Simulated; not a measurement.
# Magnetic state of CuO (Tenorite) from several starts

Wanted: the moments of CuO (Tenorite) and the energy of each order that was tried.

Calculated with an electronic-structure code; PBE with U = 6 eV on Cu d; plane-wave spin-polarised DFT, collinear, PAW, self-consistent single point; PAW set soft_1.

Most raw output is cut from this account.

**1. The starting structure**

Symmetry: C2/c, No. 15, monoclinic system. Conventional cell: a = 4.684 Å, b = 3.423 Å, c = 5.129 Å, α = 90.00°, β = 99.54°, γ = 90.00°. Nearest to Cu lie 4 O at 1.95 to 1.96 Å. Nearest to O lie 4 Cu at 1.95 to 1.96 Å. Farther neighbours and most contacts between anions are not listed.

**2. Start 1: ferro ++**

The density is converged from the given moments; the state reached depends on that start.

All moments start parallel, the simplest order.

The input, input.yaml:

```yaml
crystal:
  lattice:
    - [2.34185, -1.7113, 0.0]
    - [2.34185, 1.7113, 0.0]
    - [-0.8500274268, 0.0, 5.0578693947]
  atoms:
    - { symbol: Cu, position: [0.0, 0.5, 0.0], spin: 1.0 }
    - { symbol: Cu, position: [0.5, 0.0, 0.5], spin: 1.0 }
    - { symbol: O, position: [0.5816, 0.4184, 0.25] }
    - { symbol: O, position: [0.4184, 0.5816, 0.75] }
magnetization:
  spin_polarized: true
kpoints:
  mp_grid: { grid: [8, 8, 8] }
hamiltonian:
  xc: pbe
  hubbard:
    sites: [{ species: Cu, l: d, u_eff: 6.0 }]
    projectors: ortho-atomic
  pseudopotentials: { kind: paw, paw: { folder: soft_1 } }
scf:
  occupations: { method: fermi_dirac, width: 0.05 }
checkpoint:
  write: ground.run
  compress: false
  write_wavefunctions: false
  write_every: 100000
```

Started as:

```bash
> dft run input.yaml --threads 4 --pin off --max-ram 8192MiB --backend cpu --events-out ev --progress --plain --runs-dir out
```

Elapsed: 10 s, on 4 threads of Intel Xeon at 2.60GHz (Ice Lake), shared host; peak memory 0.64 GiB; 38 s of CPU time.

Site moment by atom:

```tsv
atom	site moment (μB)
Cu1	0.628
Cu2	0.628
O3	0.323
O4	0.323
```

The run ends ferromagnetic, with moments up to 0.628 μB.

**3. Run 2 (antiferro +−)**

Now an order with opposed moments, at the same cutoff and smearing.

To compare like with like, the orbital state of the lowest run so far is carried over.

The input, input.yaml:

```yaml
crystal:
  lattice:
    - [2.34185, -1.7113, 0.0]
    - [2.34185, 1.7113, 0.0]
    - [-0.8500274268, 0.0, 5.0578693947]
  atoms:
    - { symbol: Cu, position: [0.0, 0.5, 0.0], spin: 1.0 }
    - { symbol: Cu, position: [0.5, 0.0, 0.5], spin: -1.0 }
    - { symbol: O, position: [0.5816, 0.4184, 0.25] }
    - { symbol: O, position: [0.4184, 0.5816, 0.75] }
magnetization:
  spin_polarized: true
kpoints:
  mp_grid: { grid: [8, 8, 8] }
hamiltonian:
  xc: pbe
  hubbard:
    occupation_matrices:
      a0_more:
        matrix:
          - [0.9969, -0.0009, -0.001, -0.0008, 0.003]
          - [-0.0009, 0.9943, 0.0015, -0.0017, 0.002]
          - [-0.001, 0.0015, 0.9952, 0.0, 0.0033]
          - [-0.0008, -0.0017, 0.0, 0.997, 0.0022]
          - [0.003, 0.002, 0.0033, 0.0022, 0.9891]
      a0_less:
        matrix:
          - [0.9952, 0.0034, -0.0047, 0.0005, 0.0043]
          - [0.0034, 0.6575, 0.2395, -0.1122, -0.0461]
          - [-0.0047, 0.2395, 0.8245, 0.0781, 0.0384]
          - [0.0005, -0.1122, 0.0781, 0.9581, -0.0135]
          - [0.0043, -0.0461, 0.0384, -0.0135, 0.9789]
      a1_more:
        matrix:
          - [0.9969, -0.0009, 0.001, -0.0008, -0.003]
          - [-0.0009, 0.9943, -0.0015, -0.0017, -0.002]
          - [0.001, -0.0015, 0.9952, 0.0, 0.0033]
          - [-0.0008, -0.0017, 0.0, 0.997, -0.0022]
          - [-0.003, -0.002, 0.0033, -0.0022, 0.9891]
      a1_less:
        matrix:
          - [0.9952, 0.0034, 0.0047, 0.0005, -0.0043]
          - [0.0034, 0.6575, -0.2395, -0.1122, 0.0461]
          - [0.0047, -0.2395, 0.8245, -0.0781, 0.0384]
          - [0.0005, -0.1122, -0.0781, 0.9581, 0.0135]
          - [-0.0043, 0.0461, 0.0384, 0.0135, 0.9789]
    sites:
      - { site: 0, l: d, u_eff: 6.0, starting_ns: [{ spin: up, occupation_matrix: a0_more }, { spin: down, occupation_matrix: a0_less }] }
      - { site: 1, l: d, u_eff: 6.0, starting_ns: [{ spin: up, occupation_matrix: a1_less }, { spin: down, occupation_matrix: a1_more }] }
    projectors: ortho-atomic
  pseudopotentials: { kind: paw, paw: { folder: soft_1 } }
scf:
  occupations: { method: fermi_dirac, width: 0.05 }
  lower_state_search: "off"
checkpoint:
  write: ground.run
  compress: false
  write_wavefunctions: false
  write_every: 100000
```

The job ended after 12 s (4 threads; peak memory 0.82 GiB; 46 s of CPU time).

Site moment by atom:

```tsv
atom	site moment (μB)
Cu1	0.555
Cu2	-0.555
O3	0.000
O4	0.000
```

The run ends antiferromagnetic, with moments up to 0.555 μB, 35.2 meV an atom below the first run in free energy.

**4. Run 3 (antiferro q=(0,1/2,1/2) +−+−)**

Wavevectors q are in fractions of the reciprocal vectors of the first cell as typed.

To compare like with like, the orbital state of the lowest run so far is carried over.

This order needs a doubled cell of 8 atoms.

The input, input.yaml:

```yaml
crystal:
  lattice:
    - [2.34185, -1.7113, 0.0]
    - [4.6837, 3.4226, 0.0]
    - [1.4918225732, 1.7113, 5.0578693947]
  atoms:
    - { symbol: Cu, position: [0.0, 0.25, 0.0], spin: 1.0 }
    - { symbol: Cu, position: [0.0, 0.75, 0.0], spin: -1.0 }
    - { symbol: Cu, position: [0.5, 0.75, 0.5], spin: 1.0 }
    - { symbol: Cu, position: [0.5, 0.25, 0.5], spin: -1.0 }
    - { symbol: O, position: [0.5816, 0.0842, 0.25] }
    - { symbol: O, position: [0.5816, 0.5842, 0.25] }
    - { symbol: O, position: [0.4184, 0.9158, 0.75] }
    - { symbol: O, position: [0.4184, 0.4158, 0.75] }
magnetization:
  spin_polarized: true
kpoints:
  mp_grid: { grid: [8, 4, 8] }
hamiltonian:
  xc: pbe
  hubbard:
    occupation_matrices:
      a0_more:
        matrix:
          - [0.9957, -0.0006, -0.0015, -0.0009, 0.0033]
          - [-0.0006, 0.9901, 0.0051, -0.0026, 0.0025]
          - [-0.0015, 0.0051, 0.9908, 0.0009, 0.0036]
          - [-0.0009, -0.0026, 0.0009, 0.9949, 0.0024]
          - [0.0033, 0.0025, 0.0036, 0.0024, 0.9875]
      a0_less:
        matrix:
          - [0.9966, 0.0016, -0.0032, -0.0001, 0.0041]
          - [0.0016, 0.6793, 0.231, -0.1023, -0.034]
          - [-0.0032, 0.231, 0.8276, 0.0732, 0.0303]
          - [-0.0001, -0.1023, 0.0732, 0.9649, -0.0091]
          - [0.0041, -0.034, 0.0303, -0.0091, 0.9833]
      a1_more:
        matrix:
          - [0.9957, -0.0006, 0.0015, -0.0009, -0.0033]
          - [-0.0006, 0.9901, -0.0051, -0.0026, -0.0025]
          - [0.0015, -0.0051, 0.9908, -0.0009, 0.0036]
          - [-0.0009, -0.0026, -0.0009, 0.9949, -0.0024]
          - [-0.0033, -0.0025, 0.0036, -0.0024, 0.9875]
      a1_less:
        matrix:
          - [0.9966, 0.0016, 0.0032, -0.0001, -0.0041]
          - [0.0016, 0.6793, -0.231, -0.1023, 0.034]
          - [0.0032, -0.231, 0.8276, -0.0732, 0.0303]
          - [-0.0001, -0.1023, -0.0732, 0.9649, 0.0091]
          - [-0.0041, 0.034, 0.0303, 0.0091, 0.9833]
    sites:
      - { site: 0, l: d, u_eff: 6.0, starting_ns: [{ spin: up, occupation_matrix: a0_more }, { spin: down, occupation_matrix: a0_less }] }
      - { site: 1, l: d, u_eff: 6.0, starting_ns: [{ spin: up, occupation_matrix: a0_less }, { spin: down, occupation_matrix: a0_more }] }
      - { site: 2, l: d, u_eff: 6.0, starting_ns: [{ spin: up, occupation_matrix: a1_more }, { spin: down, occupation_matrix: a1_less }] }
      - { site: 3, l: d, u_eff: 6.0, starting_ns: [{ spin: up, occupation_matrix: a1_less }, { spin: down, occupation_matrix: a1_more }] }
    projectors: ortho-atomic
  pseudopotentials: { kind: paw, paw: { folder: soft_1 } }
scf:
  occupations: { method: fermi_dirac, width: 0.05 }
  lower_state_search: "off"
checkpoint:
  write: ground.run
  compress: false
  write_wavefunctions: false
  write_every: 100000
```

Elapsed: 17 s, on 4 threads; peak memory 1.2 GiB.

Site moment by atom:

```tsv
atom	site moment (μB)
Cu1	0.602
Cu2	-0.602
Cu3	0.602
Cu4	-0.602
O5	0.151
O6	-0.151
O7	-0.151
O8	0.151
```

The run ends antiferromagnetic, with moments up to 0.602 μB, 6.70 meV an atom below the first run in free energy.

**5. Run 4 (antiferro q=(1/2,1/2,0) +−+−)**

To compare like with like, the orbital state of the lowest run so far is carried over.

This order needs a doubled cell of 8 atoms.

This run holds the same structure in another cell (a 2.900 → 5.801 Å, b 5.801 → 4.684 Å, c 5.544 → 5.129 Å, α 66.5 → 99.5°, β 88.0 → 97.7°, γ 72.3 → 36.2°).

input.yaml, as its differences from that of step 4:

```diff
@@ -2,14 +2,14 @@
   lattice:
-    - [2.34185, -1.7113, 0.0]
-    - [4.6837, 3.4226, 0.0]
-    - [1.4918225732, 1.7113, 5.0578693947]
+    - [4.6837, -3.4226, 0.0]
+    - [4.6837, 0.0, 0.0]
+    - [-0.8500274268, 0.0, 5.0578693947]
   atoms:
-    - { symbol: Cu, position: [0.0, 0.25, 0.0], spin: 1.0 }
-    - { symbol: Cu, position: [0.0, 0.75, 0.0], spin: -1.0 }
-    - { symbol: Cu, position: [0.5, 0.75, 0.5], spin: 1.0 }
-    - { symbol: Cu, position: [0.5, 0.25, 0.5], spin: -1.0 }
-    - { symbol: O, position: [0.5816, 0.0842, 0.25] }
-    - { symbol: O, position: [0.5816, 0.5842, 0.25] }
-    - { symbol: O, position: [0.4184, 0.9158, 0.75] }
-    - { symbol: O, position: [0.4184, 0.4158, 0.75] }
+    - { symbol: Cu, position: [0.75, 0.5, 0.0], spin: 1.0 }
+    - { symbol: Cu, position: [0.25, 0.5, 0.0], spin: -1.0 }
+    - { symbol: Cu, position: [0.25, 0.0, 0.5], spin: 1.0 }
+    - { symbol: Cu, position: [0.75, 0.0, 0.5], spin: -1.0 }
+    - { symbol: O, position: [0.0816, 0.4184, 0.25] }
+    - { symbol: O, position: [0.5816, 0.4184, 0.25] }
+    - { symbol: O, position: [0.9184, 0.5816, 0.75] }
+    - { symbol: O, position: [0.4184, 0.5816, 0.75] }
 magnetization:
@@ -17,3 +17,3 @@
 kpoints:
-  mp_grid: { grid: [8, 4, 8] }
+  mp_grid: { grid: [4, 8, 8] }
 hamiltonian:
```

Run time: 9 s. Hardware: 4 threads; peak memory 0.93 GiB; 35 s of CPU time.

The run ends antiferromagnetic, with moments up to 0.561 μB, 39.6 meV an atom below the first run in free energy.

**6. Start 5: antiferro q=(1/2,1/2,0) +−−+**

To compare like with like, the orbital state of the lowest run so far is carried over.

The cell is doubled to 8 atoms to hold this order.

The input, input.yaml:

```yaml
crystal:
  lattice:
    - [4.6837, -3.4226, 0.0]
    - [4.6837, 0.0, 0.0]
    - [-0.8500274268, 0.0, 5.0578693947]
  atoms:
    - { symbol: Cu, position: [0.75, 0.5, 0.0], spin: 1.0 }
    - { symbol: Cu, position: [0.25, 0.5, 0.0], spin: -1.0 }
    - { symbol: Cu, position: [0.25, 0.0, 0.5], spin: -1.0 }
    - { symbol: Cu, position: [0.75, 0.0, 0.5], spin: 1.0 }
    - { symbol: O, position: [0.0816, 0.4184, 0.25] }
    - { symbol: O, position: [0.5816, 0.4184, 0.25] }
    - { symbol: O, position: [0.9184, 0.5816, 0.75] }
    - { symbol: O, position: [0.4184, 0.5816, 0.75] }
magnetization:
  spin_polarized: true
kpoints:
  mp_grid: { grid: [4, 8, 8] }
hamiltonian:
  xc: pbe
  hubbard:
    occupation_matrices:
      a0_more:
        matrix:
          - [0.9963, -0.0007, -0.0013, -0.0016, 0.0033]
          - [-0.0007, 0.9905, 0.0056, -0.0024, 0.0028]
          - [-0.0013, 0.0056, 0.9903, 0.0009, 0.0036]
          - [-0.0016, -0.0024, 0.0009, 0.9957, 0.0025]
          - [0.0033, 0.0028, 0.0036, 0.0025, 0.9878]
      a0_less:
        matrix:
          - [0.996, 0.0031, -0.0043, 0.0012, 0.0044]
          - [0.0031, 0.6842, 0.2291, -0.1037, -0.0323]
          - [-0.0043, 0.2291, 0.8277, 0.0748, 0.0291]
          - [0.0012, -0.1037, 0.0748, 0.9624, -0.0091]
          - [0.0044, -0.0323, 0.0291, -0.0091, 0.9832]
      a1_more:
        matrix:
          - [0.9963, -0.0007, 0.0013, -0.0016, -0.0033]
          - [-0.0007, 0.9905, -0.0056, -0.0024, -0.0028]
          - [0.0013, -0.0056, 0.9903, -0.0009, 0.0036]
          - [-0.0016, -0.0024, -0.0009, 0.9957, -0.0025]
          - [-0.0033, -0.0028, 0.0036, -0.0025, 0.9878]
      a1_less:
        matrix:
          - [0.996, 0.0031, 0.0043, 0.0012, -0.0044]
          - [0.0031, 0.6842, -0.2291, -0.1037, 0.0323]
          - [0.0043, -0.2291, 0.8277, -0.0748, 0.0291]
          - [0.0012, -0.1037, -0.0748, 0.9624, 0.0091]
          - [-0.0044, 0.0323, 0.0291, 0.0091, 0.9832]
    sites:
      - { site: 0, l: d, u_eff: 6.0, starting_ns: [{ spin: up, occupation_matrix: a0_more }, { spin: down, occupation_matrix: a0_less }] }
      - { site: 1, l: d, u_eff: 6.0, starting_ns: [{ spin: up, occupation_matrix: a0_less }, { spin: down, occupation_matrix: a0_more }] }
      - { site: 2, l: d, u_eff: 6.0, starting_ns: [{ spin: up, occupation_matrix: a1_less }, { spin: down, occupation_matrix: a1_more }] }
      - { site: 3, l: d, u_eff: 6.0, starting_ns: [{ spin: up, occupation_matrix: a1_more }, { spin: down, occupation_matrix: a1_less }] }
    projectors: ortho-atomic
  pseudopotentials: { kind: paw, paw: { folder: soft_1 } }
scf:
  occupations: { method: fermi_dirac, width: 0.05 }
  lower_state_search: "off"
checkpoint:
  write: ground.run
  compress: false
  write_wavefunctions: false
  write_every: 100000
```

Elapsed: 11 s, on 4 threads; peak memory 0.95 GiB; 44 s of CPU time.

The run ends antiferromagnetic, with moments up to 0.603 μB, 4.53 meV an atom below the first run in free energy.

**7. Run 6 (antiferro q=(0,1/2,1/2) +−−+)**

The shells start from the occupation matrices of the lowest run so far, in the hope that the orders share one orbital state.

The cell is doubled to 8 atoms to hold this order.

input.yaml, as its differences from that of step 6:

```diff
@@ -2,14 +2,14 @@
   lattice:
-    - [4.6837, -3.4226, 0.0]
-    - [4.6837, 0.0, 0.0]
-    - [-0.8500274268, 0.0, 5.0578693947]
+    - [2.34185, -1.7113, 0.0]
+    - [4.6837, 3.4226, 0.0]
+    - [1.4918225732, 1.7113, 5.0578693947]
   atoms:
-    - { symbol: Cu, position: [0.75, 0.5, 0.0], spin: 1.0 }
-    - { symbol: Cu, position: [0.25, 0.5, 0.0], spin: -1.0 }
-    - { symbol: Cu, position: [0.25, 0.0, 0.5], spin: -1.0 }
-    - { symbol: Cu, position: [0.75, 0.0, 0.5], spin: 1.0 }
-    - { symbol: O, position: [0.0816, 0.4184, 0.25] }
-    - { symbol: O, position: [0.5816, 0.4184, 0.25] }
-    - { symbol: O, position: [0.9184, 0.5816, 0.75] }
-    - { symbol: O, position: [0.4184, 0.5816, 0.75] }
+    - { symbol: Cu, position: [0.0, 0.25, 0.0], spin: 1.0 }
+    - { symbol: Cu, position: [0.0, 0.75, 0.0], spin: -1.0 }
+    - { symbol: Cu, position: [0.5, 0.75, 0.5], spin: -1.0 }
+    - { symbol: Cu, position: [0.5, 0.25, 0.5], spin: 1.0 }
+    - { symbol: O, position: [0.5816, 0.0842, 0.25] }
+    - { symbol: O, position: [0.5816, 0.5842, 0.25] }
+    - { symbol: O, position: [0.4184, 0.9158, 0.75] }
+    - { symbol: O, position: [0.4184, 0.4158, 0.75] }
 magnetization:
@@ -17,3 +17,3 @@
 kpoints:
-  mp_grid: { grid: [4, 8, 8] }
+  mp_grid: { grid: [8, 4, 8] }
 hamiltonian:
```

The job ended after 13 s (4 threads; peak memory 1.2 GiB).

The run ends antiferromagnetic, with moments up to 0.561 μB, 42.3 meV an atom below the first run in free energy.

**8. Order 7, typed as antiferro q=(1/2,1/2,0) +−+−**

An open shell under U can end in several orbital states, so this order is run again from the occupation matrices of the lowest run so far.

The input, input.yaml:

```yaml
crystal:
  lattice:
    - [4.6837, -3.4226, 0.0]
    - [4.6837, 0.0, 0.0]
    - [-0.8500274268, 0.0, 5.0578693947]
  atoms:
    - { symbol: Cu, position: [0.75, 0.5, 0.0], spin: 1.0 }
    - { symbol: Cu, position: [0.25, 0.5, 0.0], spin: -1.0 }
    - { symbol: Cu, position: [0.25, 0.0, 0.5], spin: 1.0 }
    - { symbol: Cu, position: [0.75, 0.0, 0.5], spin: -1.0 }
    - { symbol: O, position: [0.0816, 0.4184, 0.25] }
    - { symbol: O, position: [0.5816, 0.4184, 0.25] }
    - { symbol: O, position: [0.9184, 0.5816, 0.75] }
    - { symbol: O, position: [0.4184, 0.5816, 0.75] }
magnetization:
  spin_polarized: true
kpoints:
  mp_grid: { grid: [4, 8, 8] }
hamiltonian:
  xc: pbe
  hubbard:
    occupation_matrices:
      a0_more:
        matrix:
          - [0.9964, -0.001, -0.0016, -0.0008, 0.0033]
          - [-0.001, 0.9906, 0.0049, -0.0021, 0.0025]
          - [-0.0016, 0.0049, 0.9908, 0.0004, 0.0035]
          - [-0.0008, -0.0021, 0.0004, 0.9966, 0.0027]
          - [0.0033, 0.0025, 0.0035, 0.0027, 0.9878]
      a0_less:
        matrix:
          - [0.9958, 0.0028, -0.0034, -0.0001, 0.0045]
          - [0.0028, 0.6788, 0.2272, -0.0975, -0.0327]
          - [-0.0034, 0.2272, 0.8329, 0.0688, 0.029]
          - [-0.0001, -0.0975, 0.0688, 0.9663, -0.0086]
          - [0.0045, -0.0327, 0.029, -0.0086, 0.983]
      a1_more:
        matrix:
          - [0.9965, -0.0004, 0.0016, -0.0006, -0.0035]
          - [-0.0004, 0.9891, -0.0057, -0.0034, -0.0024]
          - [0.0016, -0.0057, 0.9906, -0.0006, 0.0035]
          - [-0.0006, -0.0034, -0.0006, 0.9958, -0.0024]
          - [-0.0035, -0.0024, 0.0035, -0.0024, 0.9877]
      a1_less:
        matrix:
          - [0.9959, 0.0066, 0.0067, 0.0011, -0.0044]
          - [0.0066, 0.6814, -0.2284, -0.1006, 0.0333]
          - [0.0067, -0.2284, 0.8297, -0.0726, 0.0297]
          - [0.0011, -0.1006, -0.0726, 0.9643, 0.0088]
          - [-0.0044, 0.0333, 0.0297, 0.0088, 0.9832]
    sites:
      - { site: 0, l: d, u_eff: 6.0, starting_ns: [{ spin: up, occupation_matrix: a0_more }, { spin: down, occupation_matrix: a0_less }] }
      - { site: 1, l: d, u_eff: 6.0, starting_ns: [{ spin: up, occupation_matrix: a0_less }, { spin: down, occupation_matrix: a0_more }] }
      - { site: 2, l: d, u_eff: 6.0, starting_ns: [{ spin: up, occupation_matrix: a1_more }, { spin: down, occupation_matrix: a1_less }] }
      - { site: 3, l: d, u_eff: 6.0, starting_ns: [{ spin: up, occupation_matrix: a1_less }, { spin: down, occupation_matrix: a1_more }] }
    projectors: ortho-atomic
  pseudopotentials: { kind: paw, paw: { folder: soft_1 } }
scf:
  occupations: { method: fermi_dirac, width: 0.05 }
  lower_state_search: "off"
checkpoint:
  write: ground.run
  compress: false
  write_wavefunctions: false
  write_every: 100000
```

The job ended after 14 s (4 threads; peak memory 1.2 GiB).

The run ends antiferromagnetic, with moments up to 0.561 μB, 39.6 meV an atom below the first run in free energy.

It ends on the same state as the earlier run of this order.

**9. Start 8: antiferro +−**

An open shell under U can end in several orbital states, so this order is run again from the occupation matrices of the lowest run so far.

input.yaml, as its differences from that of step 8:

```diff
@@ -2,13 +2,9 @@
   lattice:
-    - [4.6837, -3.4226, 0.0]
-    - [4.6837, 0.0, 0.0]
+    - [2.34185, -1.7113, 0.0]
+    - [2.34185, 1.7113, 0.0]
     - [-0.8500274268, 0.0, 5.0578693947]
   atoms:
-    - { symbol: Cu, position: [0.75, 0.5, 0.0], spin: 1.0 }
-    - { symbol: Cu, position: [0.25, 0.5, 0.0], spin: -1.0 }
-    - { symbol: Cu, position: [0.25, 0.0, 0.5], spin: 1.0 }
-    - { symbol: Cu, position: [0.75, 0.0, 0.5], spin: -1.0 }
-    - { symbol: O, position: [0.0816, 0.4184, 0.25] }
+    - { symbol: Cu, position: [0.0, 0.5, 0.0], spin: 1.0 }
+    - { symbol: Cu, position: [0.5, 0.0, 0.5], spin: -1.0 }
     - { symbol: O, position: [0.5816, 0.4184, 0.25] }
-    - { symbol: O, position: [0.9184, 0.5816, 0.75] }
     - { symbol: O, position: [0.4184, 0.5816, 0.75] }
@@ -17,3 +13,3 @@
 kpoints:
-  mp_grid: { grid: [4, 8, 8] }
+  mp_grid: { grid: [8, 8, 8] }
 hamiltonian:
@@ -52,5 +48,3 @@
       - { site: 0, l: d, u_eff: 6.0, starting_ns: [{ spin: up, occupation_matrix: a0_more }, { spin: down, occupation_matrix: a0_less }] }
-      - { site: 1, l: d, u_eff: 6.0, starting_ns: [{ spin: up, occupation_matrix: a0_less }, { spin: down, occupation_matrix: a0_more }] }
-      - { site: 2, l: d, u_eff: 6.0, starting_ns: [{ spin: up, occupation_matrix: a1_more }, { spin: down, occupation_matrix: a1_less }] }
-      - { site: 3, l: d, u_eff: 6.0, starting_ns: [{ spin: up, occupation_matrix: a1_less }, { spin: down, occupation_matrix: a1_more }] }
+      - { site: 1, l: d, u_eff: 6.0, starting_ns: [{ spin: up, occupation_matrix: a1_less }, { spin: down, occupation_matrix: a1_more }] }
     projectors: ortho-atomic
```

The job ended after 13 s (4 threads; peak memory 0.82 GiB; 50 s of CPU time).

The run ends antiferromagnetic, with moments up to 0.555 μB, 35.2 meV an atom below the first run in free energy.

It ends on the same state as the earlier run of this order.

(Continued in part 2 of 2.)

[Logs and program files are shortened in this print: banners, set-up blocks, solver, clock and traceback lines can be left out without a mark of their own.]

[Logs are printed without paths, hosts, clocks, repeated set-up lines and the standing remarks that a program may print on its own settings, such as how far it seeks lower states.]

[Hosts, paths, dates, database ids (printed as entryN), source tags and the programs' standing remarks are cut or masked in the printed files.]

[Where a cell is said to come from a database of computed structures, the database is the Materials Project.]
